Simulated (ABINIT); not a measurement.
# Al2O3 (R-3): bands and cutoff in G0W0 with ABINIT, part 2 of 2

Aim: raise bands and screening cutoff together for Al2O3 (R-3) and follow gap and time.

ABINIT 10.8.3; LDA and many-body steps on it, plane waves. Known limits of the many-body steps: not at the basis limit.

So far. Step 3 (Screening, 4×4×4 mesh, 63 bands, screening to 50.3 eV): Local fields lower ε∞ by 5 %. Step 4 (63 bands, 50.3 eV): The gap on the mesh goes from 6.03 eV to 8.68 eV, a correction of +2.65 eV.

**6. 87 bands, 68.6 eV**

This step: G0W0 on LDA, plane waves, norm-conserving pseudopotentials.

Input file run.abi:

```
acell 3*1.0 Angstrom
rprim 
  2.398800013908 1.384947833785 4.462708699993
  -2.398800013908 1.384947833785 4.462708699993
  0.000000000000 -2.769895667501 4.462708700014
ntypat 2
znucl 13 8
natom 10
typat 1 1 1 1 2 2 2 2 2 2
xred 
  0.000000000000 0.000000000000 0.000000000000
  0.500000000000 0.500000000000 0.500000000000
  0.693198150000 0.693198150000 0.693198150000
  0.306801850000 0.306801850000 0.306801850000
  0.396037710000 0.107972520000 0.720361470000
  0.892027480000 0.279638530000 0.603962290000
  0.279638530000 0.603962290000 0.892027480000
  0.720361470000 0.396037710000 0.107972520000
  0.107972520000 0.720361470000 0.396037710000
  0.603962290000 0.892027480000 0.279638530000
pp_dirpath "pseudos"
pseudos "Al.upf, O.upf"
ecut 36
ngkpt 4 4 4
nshiftk 1
shiftk 0 0 0
kptopt 1
chksymbreak 0
istwfk *1
occopt 1
irdwfk 1
optdriver 4
nband 87
gwcalctyp 0
ecutsigx 36
symsigma 1
nkptgw 5
kptgw 
  0.2500000000 0.2500000000 0.2500000000
  0.0000000000 0.0000000000 0.0000000000
  0.5000000000 0.0000000000 0.0000000000
  0.5000000000 0.5000000000 0.0000000000
  0.5000000000 0.5000000000 0.5000000000
bdgw 
  23 26
  23 26
  23 26
  23 26
  23 26
ecuteps 2.52
irdscr 1
ppmodel 1
indata_prefix "in"
outdata_prefix "out"
tmpdata_prefix "tmp"
```

Run with:

```console
$ OMP_NUM_THREADS=1 mpirun -n 4 abinit run.abi > log
```

Numbers of over 12 decimals in the logs are rounded to 6 here.

What it wrote:

```text
.Version 10.8.3 of ABINIT. v10.8.2 released Aug 2026.

 Symmetries : space group R-3 (#148); Bravais hR (rhombohedral)
[... echo of the input left out ...]
== DATASET  1 ==================================================================
-   mpi_nproc: 4, omp_nthreads: 1 (-1 if OMP is not activated)

--- !DatasetInfo
iteration_state: {dtset: 1, }
dimensions: {natom: 10, nkpt: 14, mband: 87, nsppol: 1, nspinor: 1, nspden: 1, mpw: 6226, }
cutoff_energies: {ecut:  36.0, pawecutdg:  -1.0, }
electrons: {nelect:   4.80000000E+01, charge:   0.00000000E+00, occopt:   1.00000000E+00, tsmear:   1.00000000E-02, }

 SIGMA: Calculation of the GW corrections

 Based on a program developped by R.W. Godby, V. Olevano, G. Onida, and L. Reining.
 Incorporated in ABINIT by V. Olevano, G.-M. Rignanese, and M. Torrent.
.Using double precision arithmetic ; gwpc =  8

[... cell and pseudopotentials left out ...]
--------------------------------------------------------------------------------

 ==== K-mesh for the wavefunctions ====
 Number of points in the irreducible wedge :    14
[... list of points left out ...]
 Together with  6 symmetry operations and time-reversal symmetry
 yields    64 points in the full Brillouin Zone.

 ==== Q-mesh for screening function ====
 Number of points in the irreducible wedge :    14
[... list of points left out ...]
 Together with  6 symmetry operations and time-reversal symmetry
 yields    64 points in the full Brillouin Zone.

 vcoul_init : cutoff-mode = AUXILIARY_FUNCTION
 q-points for optical limit:   1
     1)      0.000010    0.000020    0.000030
 setmesh: FFT mesh size selected  =    54x   54x   54
          total number of points  =       157464

 Number of electrons calculated from density =   48.0000; Expected =   48.0000
[...]
data: !SigmaeeData |
     Band     E0 <VxcDFT>   SigX SigC(E0)      Z dSigC/dE  Sig(E)    E-E0       E
       23   4.766 -20.020 -25.740   4.564   0.820  -0.220 -20.968  -0.949   3.817
       24   4.766 -20.020 -25.740   4.564   0.820  -0.220 -20.968  -0.949   3.817
       25  11.679 -14.105  -8.997  -3.192   0.856  -0.168 -12.464   1.641  13.320
[...]
--- !SelfEnergy_ee
iteration_state: {dtset: 1, }
kpoint     : [   0.000,    0.000,    0.000, ]
spin       : 1
KS_gap     :    6.045
QP_gap     :    8.482
Delta_QP_KS:    2.437
data: !SigmaeeData |
     Band     E0 <VxcDFT>   SigX SigC(E0)      Z dSigC/dE  Sig(E)    E-E0       E
[...]
--- !SelfEnergy_ee
iteration_state: {dtset: 1, }
kpoint     : [   0.500,    0.000,    0.000, ]
spin       : 1
KS_gap     :    9.213
QP_gap     :   12.111
Delta_QP_KS:    2.898
data: !SigmaeeData |
     Band     E0 <VxcDFT>   SigX SigC(E0)      Z dSigC/dE  Sig(E)    E-E0       E
[...]
--- !SelfEnergy_ee
iteration_state: {dtset: 1, }
kpoint     : [   0.500,    0.500,    0.000, ]
spin       : 1
KS_gap     :    9.572
QP_gap     :   12.491
Delta_QP_KS:    2.919
data: !SigmaeeData |
     Band     E0 <VxcDFT>   SigX SigC(E0)      Z dSigC/dE  Sig(E)    E-E0       E
[...]
--- !SelfEnergy_ee
iteration_state: {dtset: 1, }
kpoint     : [   0.500,    0.500,    0.500, ]
spin       : 1
KS_gap     :    8.273
QP_gap     :   11.067
Delta_QP_KS:    2.794
data: !SigmaeeData |
     Band     E0 <VxcDFT>   SigX SigC(E0)      Z dSigC/dE  Sig(E)    E-E0       E
[...]
25  12.978 -13.875  -8.245  -3.488   0.854  -0.171 -12.045   1.830  14.808
       26  13.015 -12.798  -7.469  -3.317   0.857  -0.167 -11.073   1.725  14.740

== END DATASET(S) ==============================================================
================================================================================

 -outvars: echo values of variables after computation  --------
           etotal      0.0000000000E+00
            nband          87
             nkpt          14
          spgroup         148
 [... the other variables as echoed above ...]

 Calculation completed.
```

Run time: 21 s. Hardware: 4 MPI ranks of Arm Neoverse V2, shared host; peak memory 1.6 GiB; 82 s of CPU time.

This step gave:

```yaml
g0w0_gap_on_the_mesh: 8.479 eV
starting_gap_on_the_mesh: 6.033 eV
k_of_the_valence_top: 0.25, 0.25, 0.25
k_of_the_conduction_bottom: 0, 0, 0
z_at_the_valence_top: 0.82
z_at_the_conduction_bottom: 0.86
least_direct_g0w0_gap_on_the_computed_points: 8.482 eV
```

Against G0W0 in ABINIT (4×4×4 mesh, 63 bands, screening to 50.3 eV, Godby-Needs plasmon pole), the gap moves by −0.202 eV.

**7. Screening, 4×4×4 mesh, 120 bands, screening to 90.6 eV**

This step: RPA screening on LDA, plane waves, norm-conserving pseudopotentials.

Changes to run.abi since step 6:

```diff
@@ -31,23 +31,8 @@
 irdwfk 1
-optdriver 4
-nband 87
-gwcalctyp 0
-ecutsigx 36
-symsigma 1
-nkptgw 5
-kptgw 
-  0.2500000000 0.2500000000 0.2500000000
-  0.0000000000 0.0000000000 0.0000000000
-  0.5000000000 0.0000000000 0.0000000000
-  0.5000000000 0.5000000000 0.0000000000
-  0.5000000000 0.5000000000 0.5000000000
-bdgw 
-  23 26
-  23 26
-  23 26
-  23 26
-  23 26
-ecuteps 2.52
-irdscr 1
-ppmodel 1
+optdriver 3
+nband 120
+ecuteps 3.33
+inclvkb 2
+awtr 1
+symchi 1
 indata_prefix "in"
```

What it wrote:

```text
.Version 10.8.3 of ABINIT. v10.8.2 released Aug 2026.

 Symmetries : space group R-3 (#148); Bravais hR (rhombohedral)
[... echo of the input left out ...]
== DATASET  1 ==================================================================
-   mpi_nproc: 4, omp_nthreads: 1 (-1 if OMP is not activated)

--- !DatasetInfo
iteration_state: {dtset: 1, }
dimensions: {natom: 10, nkpt: 14, mband: 120, nsppol: 1, nspinor: 1, nspden: 1, mpw: 6226, }
cutoff_energies: {ecut:  36.0, pawecutdg:  -1.0, }
[...]
--------------------------------------------------------------------------------
[... chi0 elements left out ...]
 For q-point:  0.000010 0.000020 0.000030
  dielectric constant =   3.0148
  dielectric constant without local fields =   3.2232

  Average fulfillment of the sum rule on Im[epsilon] for q-point    1 :     55.25  [%]
[... wings left out ...]
  q-point number  2        q = ( 0.250000, 0.000000, 0.000000) [r.l.u.]
--------------------------------------------------------------------------------
[... chi0 elements left out ...]
  Average fulfillment of the sum rule on Im[epsilon] for q-point    2 :     66.20  [%]

 [... 12 further q-points ...]
```

Wall time 5.8 min (4 MPI ranks); peak memory 2.7 GiB.

Numbers from this step:

* ε∞ with local fields, on this mesh, along the program's q direction: 3.015
* the same without local fields: 3.223
* plasma frequency: 27.28 eV
* plane waves in the screening matrix: 175

**8. 120 bands, 90.6 eV**

This step: G0W0 on LDA, plane waves, norm-conserving pseudopotentials.

Changes to run.abi since step 7:

```diff
@@ -31,8 +31,23 @@
 irdwfk 1
-optdriver 3
+optdriver 4
 nband 120
+gwcalctyp 0
+ecutsigx 36
+symsigma 1
+nkptgw 5
+kptgw 
+  0.2500000000 0.2500000000 0.2500000000
+  0.0000000000 0.0000000000 0.0000000000
+  0.5000000000 0.0000000000 0.0000000000
+  0.5000000000 0.5000000000 0.0000000000
+  0.5000000000 0.5000000000 0.5000000000
+bdgw 
+  23 26
+  23 26
+  23 26
+  23 26
+  23 26
 ecuteps 3.33
-inclvkb 2
-awtr 1
-symchi 1
+irdscr 1
+ppmodel 1
 indata_prefix "in"
```

What it wrote:

```text
.Version 10.8.3 of ABINIT. v10.8.2 released Aug 2026.

 Symmetries : space group R-3 (#148); Bravais hR (rhombohedral)
[... echo of the input left out ...]
== DATASET  1 ==================================================================
-   mpi_nproc: 4, omp_nthreads: 1 (-1 if OMP is not activated)

--- !DatasetInfo
iteration_state: {dtset: 1, }
dimensions: {natom: 10, nkpt: 14, mband: 120, nsppol: 1, nspinor: 1, nspden: 1, mpw: 6226, }
cutoff_energies: {ecut:  36.0, pawecutdg:  -1.0, }
[...]
Band     E0 <VxcDFT>   SigX SigC(E0)      Z dSigC/dE  Sig(E)    E-E0       E
[...]
25  12.978 -13.875  -8.245  -3.641   0.852  -0.174 -12.181   1.694  14.672
       26  13.015 -12.798  -7.469  -3.471   0.855  -0.170 -11.210   1.588  14.603

== END DATASET(S) ==============================================================
================================================================================

 -outvars: echo values of variables after computation  --------
           etotal      0.0000000000E+00
            nband         120
             nkpt          14
          spgroup         148
 [... the other variables as echoed above ...]

 Calculation completed.
```

Run time: 34 s. Hardware: 4 MPI ranks; peak memory 1.9 GiB; 2.2 min of CPU time.

Numbers from this step:

* G0W0 gap on the mesh: 8.46 eV
* starting gap on the mesh: 6.033 eV
* k of the valence top: 0.25, 0.25, 0.25
* k of the conduction bottom: 0, 0, 0
* least direct G0W0 gap on the computed points: 8.467 eV

Against G0W0 in ABINIT (4×4×4 mesh, 87 bands, screening to 68.6 eV, Godby-Needs plasmon pole), the gap moves by −0.019 eV.

**9. Screening, 4×4×4 mesh, 171 bands, screening to 120.8 eV**

This step: RPA screening on LDA, plane waves, norm-conserving pseudopotentials.

Changes to run.abi since step 8:

```diff
@@ -31,23 +31,8 @@
 irdwfk 1
-optdriver 4
-nband 120
-gwcalctyp 0
-ecutsigx 36
-symsigma 1
-nkptgw 5
-kptgw 
-  0.2500000000 0.2500000000 0.2500000000
-  0.0000000000 0.0000000000 0.0000000000
-  0.5000000000 0.0000000000 0.0000000000
-  0.5000000000 0.5000000000 0.0000000000
-  0.5000000000 0.5000000000 0.5000000000
-bdgw 
-  23 26
-  23 26
-  23 26
-  23 26
-  23 26
-ecuteps 3.33
-irdscr 1
-ppmodel 1
+optdriver 3
+nband 171
+ecuteps 4.44
+inclvkb 2
+awtr 1
+symchi 1
 indata_prefix "in"
```

What it wrote:

```text
.Version 10.8.3 of ABINIT. v10.8.2 released Aug 2026.

 Symmetries : space group R-3 (#148); Bravais hR (rhombohedral)
[... echo of the input left out ...]
== DATASET  1 ==================================================================
-   mpi_nproc: 4, omp_nthreads: 1 (-1 if OMP is not activated)

--- !DatasetInfo
iteration_state: {dtset: 1, }
dimensions: {natom: 10, nkpt: 14, mband: 171, nsppol: 1, nspinor: 1, nspden: 1, mpw: 6226, }
cutoff_energies: {ecut:  36.0, pawecutdg:  -1.0, }
[...]
--------------------------------------------------------------------------------
[... chi0 elements left out ...]
 For q-point:  0.000010 0.000020 0.000030
  dielectric constant =   2.9808
  dielectric constant without local fields =   3.2352

  Average fulfillment of the sum rule on Im[epsilon] for q-point    1 :     66.12  [%]
[... wings left out ...]
  q-point number  2        q = ( 0.250000, 0.000000, 0.000000) [r.l.u.]
--------------------------------------------------------------------------------
[... chi0 elements left out ...]
  Average fulfillment of the sum rule on Im[epsilon] for q-point    2 :     74.66  [%]

 [... 12 further q-points ...]
```

It took 12 min on 4 MPI ranks; peak memory 4.2 GiB.

This step gave:

| Item | Value |
| --- | --- |
| ε∞ with local fields, on this mesh, along the program's q direction | 2.981 |
| the same without local fields | 3.235 |
| plasma frequency | 27.28 eV |
| plane waves in the screening matrix | 283 |

**10. 171 bands, 120.8 eV**

This step: G0W0 on LDA, plane waves, norm-conserving pseudopotentials.

Changes to run.abi since step 9:

```diff
@@ -31,8 +31,23 @@
 irdwfk 1
-optdriver 3
+optdriver 4
 nband 171
+gwcalctyp 0
+ecutsigx 36
+symsigma 1
+nkptgw 5
+kptgw 
+  0.2500000000 0.2500000000 0.2500000000
+  0.0000000000 0.0000000000 0.0000000000
+  0.5000000000 0.0000000000 0.0000000000
+  0.5000000000 0.5000000000 0.0000000000
+  0.5000000000 0.5000000000 0.5000000000
+bdgw 
+  23 26
+  23 26
+  23 26
+  23 26
+  23 26
 ecuteps 4.44
-inclvkb 2
-awtr 1
-symchi 1
+irdscr 1
+ppmodel 1
 indata_prefix "in"
```

What it wrote:

```text
.Version 10.8.3 of ABINIT. v10.8.2 released Aug 2026.

 Symmetries : space group R-3 (#148); Bravais hR (rhombohedral)
[... echo of the input left out ...]
== DATASET  1 ==================================================================
-   mpi_nproc: 4, omp_nthreads: 1 (-1 if OMP is not activated)

--- !DatasetInfo
iteration_state: {dtset: 1, }
dimensions: {natom: 10, nkpt: 14, mband: 171, nsppol: 1, nspinor: 1, nspden: 1, mpw: 6226, }
cutoff_energies: {ecut:  36.0, pawecutdg:  -1.0, }
[...]
Band     E0 <VxcDFT>   SigX SigC(E0)      Z dSigC/dE  Sig(E)    E-E0       E
[...]
25  12.978 -13.875  -8.245  -3.764   0.849  -0.178 -12.291   1.584  14.562
       26  13.015 -12.798  -7.469  -3.596   0.853  -0.173 -11.321   1.477  14.492

== END DATASET(S) ==============================================================
================================================================================

 -outvars: echo values of variables after computation  --------
           etotal      0.0000000000E+00
            nband         171
             nkpt          14
          spgroup         148
 [... the other variables as echoed above ...]

 Calculation completed.
```

It took 89 s on 4 MPI ranks; peak memory 3.2 GiB.

This step gave:

```
G0W0 gap on the mesh                         : 8.542 eV
starting gap on the mesh                     : 6.033 eV
k of the valence top                         : 0.25, 0.25, 0.25
k of the conduction bottom                   : 0, 0, 0
least direct G0W0 gap on the computed points : 8.548 eV
```

Against G0W0 in ABINIT (4×4×4 mesh, 120 bands, screening to 90.6 eV, Godby-Needs plasmon pole), the gap moves by +0.082 eV.

**11. Screening, 4×4×4 mesh, 243 bands, screening to 157 eV**

This step: RPA screening on LDA, plane waves, norm-conserving pseudopotentials.

Changes to run.abi since step 10:

```diff
@@ -31,23 +31,8 @@
 irdwfk 1
-optdriver 4
-nband 171
-gwcalctyp 0
-ecutsigx 36
-symsigma 1
-nkptgw 5
-kptgw 
-  0.2500000000 0.2500000000 0.2500000000
-  0.0000000000 0.0000000000 0.0000000000
-  0.5000000000 0.0000000000 0.0000000000
-  0.5000000000 0.5000000000 0.0000000000
-  0.5000000000 0.5000000000 0.5000000000
-bdgw 
-  23 26
-  23 26
-  23 26
-  23 26
-  23 26
-ecuteps 4.44
-irdscr 1
-ppmodel 1
+optdriver 3
+nband 243
+ecuteps 5.77
+inclvkb 2
+awtr 1
+symchi 1
 indata_prefix "in"
```

What it wrote:

```text
.Version 10.8.3 of ABINIT. v10.8.2 released Aug 2026.

 Symmetries : space group R-3 (#148); Bravais hR (rhombohedral)
[... echo of the input left out ...]
== DATASET  1 ==================================================================
-   mpi_nproc: 4, omp_nthreads: 1 (-1 if OMP is not activated)

--- !DatasetInfo
iteration_state: {dtset: 1, }
dimensions: {natom: 10, nkpt: 14, mband: 243, nsppol: 1, nspinor: 1, nspden: 1, mpw: 6226, }
cutoff_energies: {ecut:  36.0, pawecutdg:  -1.0, }
[...]
--------------------------------------------------------------------------------
[... chi0 elements left out ...]
 For q-point:  0.000010 0.000020 0.000030
  dielectric constant =   2.9732
  dielectric constant without local fields =   3.2404

  Average fulfillment of the sum rule on Im[epsilon] for q-point    1 :     75.16  [%]
[... wings left out ...]
  q-point number  2        q = ( 0.250000, 0.000000, 0.000000) [r.l.u.]
--------------------------------------------------------------------------------
[... chi0 elements left out ...]
  Average fulfillment of the sum rule on Im[epsilon] for q-point    2 :     81.61  [%]

 [... 12 further q-points ...]
```

The job ended after 21 min (4 MPI ranks; peak memory 5.2 GiB; 85 min of CPU time).

This step gave:

* ε∞ with local fields, on this mesh, along the program's q direction: 2.973
* the same without local fields: 3.240
* plasma frequency: 27.28 eV
* plane waves in the screening matrix: 399

**12. 243 bands, 157 eV**

This step: G0W0 on LDA, plane waves, norm-conserving pseudopotentials.

Changes to run.abi since step 11:

```diff
@@ -31,8 +31,23 @@
 irdwfk 1
-optdriver 3
+optdriver 4
 nband 243
+gwcalctyp 0
+ecutsigx 36
+symsigma 1
+nkptgw 5
+kptgw 
+  0.2500000000 0.2500000000 0.2500000000
+  0.0000000000 0.0000000000 0.0000000000
+  0.5000000000 0.0000000000 0.0000000000
+  0.5000000000 0.5000000000 0.0000000000
+  0.5000000000 0.5000000000 0.5000000000
+bdgw 
+  23 26
+  23 26
+  23 26
+  23 26
+  23 26
 ecuteps 5.77
-inclvkb 2
-awtr 1
-symchi 1
+irdscr 1
+ppmodel 1
 indata_prefix "in"
```

What it wrote:

```text
.Version 10.8.3 of ABINIT. v10.8.2 released Aug 2026.

 Symmetries : space group R-3 (#148); Bravais hR (rhombohedral)
[... echo of the input left out ...]
== DATASET  1 ==================================================================
-   mpi_nproc: 4, omp_nthreads: 1 (-1 if OMP is not activated)

--- !DatasetInfo
iteration_state: {dtset: 1, }
dimensions: {natom: 10, nkpt: 14, mband: 243, nsppol: 1, nspinor: 1, nspden: 1, mpw: 6226, }
cutoff_energies: {ecut:  36.0, pawecutdg:  -1.0, }
[...]
Band     E0 <VxcDFT>   SigX SigC(E0)      Z dSigC/dE  Sig(E)    E-E0       E
[...]
25  12.978 -13.875  -8.245  -3.874   0.847  -0.181 -12.388   1.487  14.465
       26  13.015 -12.798  -7.469  -3.693   0.851  -0.175 -11.406   1.392  14.407

== END DATASET(S) ==============================================================
================================================================================

 -outvars: echo values of variables after computation  --------
           etotal      0.0000000000E+00
            nband         243
             nkpt          14
          spgroup         148
 [... the other variables as echoed above ...]

 Calculation completed.
```

The job ended after 3.4 min (4 MPI ranks; peak memory 4.6 GiB).

Numbers from this step:

* G0W0 gap on the mesh: 8.61 eV
* starting gap on the mesh: 6.033 eV
* k of the valence top: 0.25, 0.25, 0.25
* k of the conduction bottom: 0, 0, 0
* least direct G0W0 gap on the computed points: 8.617 eV

Against G0W0 in ABINIT (4×4×4 mesh, 171 bands, screening to 120.8 eV, Godby-Needs plasmon pole), the gap moves by +0.068 eV.

**13. The runs together**

Times are wall times on 4 MPI ranks of Arm Neoverse V2, shared host, good to a factor of about two. A run's time includes the screening step that it read.

| run | mesh | bands | screening cutoff (eV) | DFT gap (eV) | gap on the mesh (eV) | direct (eV) | ε∞ used | time |
| --- | --- | --- | --- | --- | --- | --- | --- | --- |
| 63 bands, 50.3 eV | 4×4×4 | 63 | 50.3 | 6.033 | 8.681 | 8.687 | 3.00 | 2.6 min |
| 87 bands, 68.6 eV | 4×4×4 | 87 | 68.6 | 6.033 | 8.479 | 8.482 | 3.02 | 4.1 min |
| 120 bands, 90.6 eV | 4×4×4 | 120 | 90.6 | 6.033 | 8.460 | 8.467 | 3.01 | 6.4 min |
| 171 bands, 120.8 eV | 4×4×4 | 171 | 120.8 | 6.033 | 8.542 | 8.548 | 2.98 | 14 min |
| 243 bands, 157 eV | 4×4×4 | 243 | 157 | 6.033 | 8.610 | 8.617 | 2.97 | 25 min |

**14. What came out**

```yaml
63_bands_50p3_ev: 8.681 eV
87_bands_68p6_ev: 8.479 eV
120_bands_90p6_ev: 8.460 eV
171_bands_120p8_ev: 8.542 eV
243_bands_157_ev: 8.610 eV
known_limits: not at the basis limit
```

**Reading.** From the first rung to the last the gap moves by −0.07 eV for 9.4 times the time.

[Paths, hosts, dates, memory and timing lines, banners, echoed tables and standing remarks are left out of the program output.]

[Logs are printed without paths, hosts, clocks, repeated set-up lines and the standing remarks that a program may print on its own settings, such as how far it seeks lower states.]

[Runs of the session that timed out or met a known fault of the program may be left out.]

[Hosts, paths, dates, database ids (printed as entryN), source tags and the programs' standing remarks are cut or masked in the printed files.]

[G0W0 gaps are taken among the corrected bands and points alone; a level outside them can change the order at an edge.]

[Where the unnamed code stands beside ABINIT at settings called matched, ABINIT's density can come from a denser mesh and the files from another edition; pairs whose starting gaps differed by over 0.03 eV were left out, so agreement reads better than it is.]
